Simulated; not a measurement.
# H_i (bond centre, by F) (+1) in a 54-atom cell of LiF (Fm-3m), part 2 of 2

One charge state (+1) of a hydrogen interstitial in LiF (Fm-3m), run in a cell of 54 host atoms with 1 H put in.

Plane-wave PAW DFT, PBEsol; relaxation and single points of a defect supercell at fixed charge in a uniform background.

So far. Step 2 (Geometry, PBEsol): Among the atoms that came to bonding distance: F30–H55 1.15 Å (from 2.24).

## (3) Single point

Level of this step: plane-wave PAW DFT, PBEsol; single point of a charged defect supercell on the structure relaxed with PBEsol; PAW set soft_1.

Defect states can disperse in a cell of this size, so the energy is taken again at a 2×2×2 shifted mesh, on the relaxed structure. This run also reports how far each state near the gap is spread.

The sampling is now a 2×2×2 shifted mesh.

Contents of qp1.point/input.yaml:

```yaml
crystal:
  checkpoint: "../qp1.relax.run"
  host: checkpoint
total_charge: 1
basis:
  ecutwfc: 420
  xc_grid: 2
hamiltonian:
  xc: pbesol
  pseudopotentials: { kind: paw, paw: { folder: soft_1 }, xc_functional: pbe }
kpoints:
  mp_grid: { grid: [2, 2, 2], shift: [0.5, 0.5, 0.5] }
scf:
  occupations: { method: fermi_dirac, width: 0.01 }
  max_iter: 80
output:
  forces: true
  eigenvalues: true
  charged_corrections:
    epsilon: 2.09
    static_epsilon: 9.46
    defect_position: [0.416667, 0.583333, 0.583333]
  eigenstates: { localisation: true }
  populations: true
  band_densities: [{ bands: [v1, v1] }, { bands: [c1, c1] }]
  write_density: true
  write_potential: true
  volumetric_format: npy
checkpoint:
  read: "../qp1.relax.run"
  write: "../qp1.point.run"
  compress: false
  write_wavefunctions: false
  write_every: 100000
```

Run with:

```console
dft run input.yaml --threads 4 --pin off --max-ram 7536MiB --backend cpu --events-out ev --progress --plain --runs-dir out
```

Numbers of over 12 decimals in the logs are rounded to 6 here.

Output:

```text
[...]
crystal.checkpoint: the structure is that of <dir>, a `relax` run, at its step 11: its result, under pbesol at a charge of 1 e; 55 atoms read, 0 with a starting moment; crystal.structure_sha256 for this input is
[...]
Crystal: 55 atoms, lattice volume = 434.138 Å³
Basis set: ecut = 420 eV, 8441 PW (Γ), exchange–correlation on 120×120×120 points (8 copies of the dense FFT grid, shifted against one another)
Bands: 190, of which v1, the nominal top of the filled ones, is band 135 counted from 1 (134 counted from 0)
Symmetry: 1 space group operations
[...]
k-points: 4 of 8 (time reversal used)
[...]
Stability of the state it starts from, as read at its close in the unpolarized treatment: not read negative (Ritz values of 1 − χ₀K, real part plus size of imaginary part, from 1.0 to 1.1, by its mixing steps under no symmetry)
[...]
iter 1 solved again at ethr=8.06e-7 eV; its pass at ethr=3.10e-3 eV (dr2=2.18e-3 eV) is discarded
[...]
SCF iter   6: F=-27196.466415 eV  HF=-27196.466415 eV  |F-HF|=2.87e-9  |Δ(HF+E_count)|=   1.66e-8  Δρ=2.19e-6  dr2=1.24e-8  ethr=3.70e-11  ⟨swp⟩=6.8  Hψ=3426  notcnv=0
SCF 1 converged in 6 iterations: F = -27196.466415 eV  dr2 = 1.24e-8
[...]
SCF converged after 6 iterations
Free energy (F): -27196.466415 eV
[...]
Internal energy: -27196.466415 eV  (E = F + TS)
E sigma→0 (E₀):  -27196.466415 eV
Fermi energy:    5.528846 eV
[...]
--- Forces (eV/Å), atoms counted from 1 ---
  atom   1  Li     0.00000603    -0.00006582    -0.00015038
  atom   2  F      0.00052220     0.00052343    -0.00320855
  [... 9 atoms left out ...]
  atom  12  F      0.00194821     0.00063502    -0.00306520
  [... 3 atoms left out ...]
  atom  16  F      0.00168099    -0.00150920    -0.00024506
  [... 11 atoms left out ...]
  atom  28  F     -0.02154547    -0.02162533    -0.00884071
  atom  29  Li     0.00209748     0.00202823     0.00591597
  atom  30  F      0.02569060     0.02589490     0.00664242
  [... 2 atoms left out ...]
  atom  33  Li     0.00056325     0.00455221     0.00119123
  atom  34  F     -0.00051745    -0.00078441     0.00321934
  atom  35  Li    -0.00913258     0.00751009    -0.00049999
  [... 15 atoms left out ...]
  atom  51  Li     0.00023730    -0.00000483    -0.00274537
  [... 3 atoms left out ...]
  atom  55  H      0.00228342     0.00223550     0.00128792
  max |Σ_I F_I| component: 1.84e-5 eV/Å
--- Charged-cell corrections in eV (Makov–Payne, q = +1.000 e, ε = 2.090 of the electrons, 9.460 with the ions) ---
[...]
E_corr1          = +1.314032  (monopole, q²α_M/2εL)
  F Makov-Payne    = n/a  (the rows are of the electrons' constant alone; dft place-levels tells what screens the charge)
[...]
--- Band table (eV) ---
[...]
[... further k-points left out ...]
--- Löwdin populations: 55 sites ---
  site symbol       q [e]
     0     Li      2.2164
     1      F      7.7179
  [... 9 atoms left out ...]
    11      F      7.7151
  [... 3 atoms left out ...]
    15      F      7.7185
  [... 11 atoms left out ...]
    27      F      7.5281
    28     Li      2.2175
    29      F      7.5290
  [... 2 atoms left out ...]
    32     Li      2.2131
    33      F      7.7151
    34     Li      2.2091
  [... 15 atoms left out ...]
    50     Li      2.2176
  [... 3 atoms left out ...]
    54      H      0.6081
  spilling = 0.005828 (of n_electrons = 270.000000)
--- Band densities, each state counted as filled ---
  window                                       electrons  max residual (eV)  cut levels
  bands: [v1, v1]                               2.000000             3.2e-9           0
  bands: [c1, c1]                               2.000000             4.9e-4           0
```

Wall time 29 s (4 threads of Arm Neoverse V1, shared host); peak memory 1.7 GiB; 1.8 min of CPU time.

Under PBEsol at a 2×2×2 shifted mesh the largest force component on this structure is 0.03 eV/Å.

States next to the filling edge at the first k-point, on the run's own zero (eigenstates.tsv). The participation number counts the atoms that a state is spread over, of 55; bands count from 0.

| spin | band | energy (eV) | occupation | participation | largest share on | share |
| --- | --- | --- | --- | --- | --- | --- |
| both | 129 | 0.913 | 2.00 | 22.4 | F8 | 0.07 |
| both | 130 | 0.942 | 2.00 | 20.2 | F26 | 0.13 |
| both | 131 | 0.947 | 2.00 | 16.1 | F48 | 0.09 |
| both | 132 | 0.973 | 2.00 | 14.6 | F54 | 0.12 |
| both | 133 | 1.031 | 2.00 | 23.9 | F52 | 0.07 |
| both | 134 | 1.047 | 2.00 | 25.3 | F14 | 0.05 |
| both | 135 | 10.001 | 0.00 | 35.8 | F30 | 0.07 |
| both | 136 | 11.172 | 0.00 | 44.6 | F30 | 0.05 |
| both | 137 | 11.422 | 0.00 | 47.1 | F28 | 0.03 |
| both | 138 | 11.756 | 0.00 | 49.3 | F36 | 0.03 |
| both | 139 | 11.807 | 0.00 | 48.5 | F54 | 0.03 |

Under PBEsol at the first k-point of a 2×2×2 shifted mesh, the highest filled state is spread over 25 of 55 atoms, and the lowest empty one, 8.95 eV above it, is spread over 36 of 55 atoms.

Löwdin populations of the atoms near the centre, and their excess over far atoms of the same element, which can also hold differences between inequivalent host sites (the log counts sites from 0):

| atom | distance from the centre (Å) | electrons | excess |
| --- | --- | --- | --- |
| F28 | 0.84 | 7.528 | -0.189 |
| H55 | 0.98 | 0.608 | - |
| Li35 | 1.30 | 2.209 | -0.008 |
| F30 | 1.96 | 7.529 | -0.188 |
| F12 | 2.23 | 7.715 | -0.002 |
| F34 | 2.23 | 7.715 | -0.002 |
| F16 | 2.30 | 7.719 | 0.001 |
| Li51 | 2.31 | 2.218 | 0.001 |

Smooth density of the highest filled band in the ab plane at fractional z = 0.583, through the centre, with atoms of F within 0.45 Å of it.

Values in units of 1e-2 Å⁻³, 13 rows by 16 columns, each cell a mean:
```
0.0 0.1 0.0 0.0 0.0 0.1 0.2 0.1 0.0 0.0 0.0 0.1 0.1 0.0 0.0 0.0
0.2 0.5 0.2 0.0 0.0 0.2 0.9 0.9 0.1 0.0 0.1 0.5 1.0 0.2 0.0 0.0
0.1 0.8 1.0 0.2 0.0 0.0 0.5 1.5 0.8 0.1 0.0 0.3 1.4 1.5 0.3 0.0
0.0 0.1 0.4 0.2 0.0 0.0 0.0 0.2 0.5 0.2 0.0 0.0 0.2 0.7 0.5 0.1
0.1 0.1 0.0 0.0 0.0 0.0 0.0 0.0 0.0 0.0 0.0 0.0 0.0 0.0 0.1 0.0
0.2 0.7 0.3 0.0 0.0 0.0 0.1 0.1 0.0 0.0 0.0 0.3 0.4 0.1 0.0 0.0
0.1 1.0 1.7 0.4 0.0 0.0 0.1 0.3 0.1 0.0 0.0 0.3 1.2 1.1 0.2 0.0
0.0 0.2 0.9 0.9 0.2 0.0 0.0 0.1 0.2 0.0 0.0 0.0 0.4 1.3 0.7 0.1
0.0 0.0 0.1 0.2 0.1 0.0 0.0 0.0 0.0 0.0 0.0 0.0 0.0 0.1 0.2 0.1
0.2 0.4 0.1 0.0 0.0 0.1 0.3 0.2 0.0 0.0 0.0 0.1 0.1 0.0 0.0 0.0
0.4 1.5 1.1 0.1 0.0 0.1 0.8 1.4 0.4 0.0 0.0 0.3 0.6 0.2 0.0 0.0
0.1 0.7 1.9 1.0 0.2 0.0 0.2 1.1 1.3 0.4 0.0 0.1 0.8 1.0 0.2 0.0
0.0 0.1 0.3 0.5 0.2 0.0 0.0 0.1 0.3 0.2 0.0 0.0 0.1 0.2 0.2 0.0
```
Columns run along a (8.5 Å), rows up along b (8.5 Å). Atoms in or near the plane, at fractional coordinates: F at (0.50, 0.50).

Smooth density of the lowest empty band in the ab plane at fractional z = 0.583, through the centre, with atoms of F within 0.45 Å of it.

Ten steps, logarithmic in the rise over the least value, from '0' (0.00 Å⁻³) to '9' (0.13 Å⁻³), each cell a mean:
```
111111222223332210011111
111111221122333210001111
110001111001222210000111
100000111011022210000011
100000011023102110010001
010000012311101100000000
011111223443222210000000
012233445566544321011111
112334455566665432112222
211234554445776542122232
210024554155577642002233
210102454279857652121233
321111355359956663131123
221000245535744664111022
111100124553214554300012
111111122455444553211112
111111112245555542111122
100111211123455432001122
100001111001244431000111
100000111001023321000011
100000111101002321000011
100000011111001221000011
000000011122111111100111
001111111123222100011111
```
Columns run along a (8.5 Å), rows up along b (8.5 Å). Atoms in or near the plane, at fractional coordinates: F at (0.50, 0.50).

Valence density in the ab plane at fractional z = 0.583, through the centre, with atoms of F within 0.45 Å of it. It is the smooth field of the valence electrons, not physical close to the nuclei.

Values in e/Å³, 13 rows by 16 columns, each cell a mean:
```
0.1 0.2 0.1 0.1 0.1 0.1 0.2 0.1 0.1 0.1 0.1 0.2 0.1 0.1 0.1 0.1
0.2 0.7 0.6 0.2 0.1 0.2 0.6 0.9 0.3 0.1 0.1 0.4 0.8 0.4 0.1 0.1
0.2 0.8 1.4 0.6 0.2 0.1 0.5 1.6 1.0 0.2 0.1 0.3 1.2 1.4 0.4 0.1
0.3 0.2 0.4 0.4 0.2 0.3 0.1 0.4 0.5 0.2 0.2 0.4 0.3 0.5 0.3 0.1
0.2 0.1 0.1 0.1 0.1 0.1 0.1 0.1 0.1 0.1 0.1 0.2 0.1 0.1 0.1 0.1
0.2 0.4 0.4 0.1 0.0 0.1 0.7 1.3 0.6 0.1 0.1 0.3 0.4 0.2 0.1 0.1
0.2 0.9 1.6 0.6 0.1 0.1 0.8 4.1 3.2 0.5 0.1 0.3 1.4 1.3 0.3 0.1
0.2 0.3 0.8 0.6 0.2 0.1 0.2 0.9 1.6 0.6 0.1 0.1 0.5 1.0 0.5 0.1
0.3 0.2 0.1 0.1 0.1 0.2 0.1 0.1 0.1 0.1 0.1 0.2 0.2 0.2 0.1 0.1
0.1 0.3 0.2 0.1 0.0 0.1 0.2 0.2 0.1 0.0 0.1 0.2 0.3 0.1 0.1 0.1
0.2 0.9 1.1 0.3 0.1 0.1 0.6 1.3 0.6 0.1 0.1 0.3 1.0 0.7 0.2 0.1
0.1 0.5 1.3 0.7 0.2 0.1 0.3 1.1 1.0 0.3 0.1 0.2 0.8 1.2 0.5 0.1
0.3 0.2 0.2 0.3 0.1 0.3 0.2 0.2 0.2 0.2 0.2 0.3 0.1 0.3 0.2 0.1
```
Columns run along a (8.5 Å), rows up along b (8.5 Å). Atoms in or near the plane, at fractional coordinates: F at (0.50, 0.50).

From the caveats of place-levels on the PBEsol run of this state at a 2×2×2 shifted mesh, each cut to its opening words:

- charge +1: it parts from the run at its places by a charge that spreads by about 2.2 Å along one vector (1.2 Å or more is wide), by its potential at epsilon 2.09, taken [...]
- charge +1: its alignment with the host at atomic sites is doubtful: the cell is too small to show whether the defect's potential has decayed: take a larger one
- charge +1: the far atoms show a dipole or second moment of the defect's charge, for which the correction takes or leaves out 0.17 eV: further moments aren't read, and the [...]

## (4) What came out

* charge: +1
* total moment: none, the run has no spin polarisation
* energy gained in the first finished relaxation of this state as set up: 4.13 eV, from the start as set up
* largest displacement from the places given at the start: 0.98 Å
* neighbours of H55: F 1.15, F 1.15, Li 1.80, Li 1.80, F 2.46, F 2.46, F 2.46, F 2.46, Li 2.51, Li 2.51, Li 2.51 Å
* highest filled state at the first k-point: spread over 25 of 55 atoms
* lowest empty state at the first k-point: 8.95 eV above it, spread over 36 of 55 atoms

What this shows: At charge +1 the cell relaxes by 4.13 eV from its start (a figure that depends in part on that start) in its first finished relaxation; after the last one (PBEsol) atoms stand up to 0.98 Å from the places given at the start; at the first k-point the highest filled state is spread over 25 of 55 atoms and the lowest empty one lies 8.95 eV above it. place-levels (PBEsol) holds charge +1 at 0 μB, and puts (+1/0) at 5.99 eV (no change of the lowest state) above the valence top, with a gap of 9.06 eV. The energy fell by 4.133 eV from the randomly displaced start; against the sites as typed, H55 ends farthest off, by 0.98 Å, once the mean shift is taken out. H55 ends 0.98 Å from where it was put, so the defect's name tells the start alone. Against a neutral run at the same places, place-levels reads the difference in charge as wide (2.15 Å where it is widest against the cell, wide from 1.20 Å); the carrier so read can be that of either run. Limits: the images are only 8.5 Å apart; PBEsol makes the gap too small and tends to spread out bound carriers.

[Logs are printed without paths, hosts, clocks, repeated set-up lines and the standing remarks that a program may print on its own settings, such as how far it seeks lower states.]

[Hosts, paths, dates, database ids (printed as entryN), source tags and the programs' standing remarks are cut or masked in the printed files.]

[A defect's name tells the site on which it was built; relaxed atoms can leave that site.]

[For some hosts the program warned that the k-mesh of the response run may be too coarse for force constants and the static dielectric constant; such warnings are not shown here.]
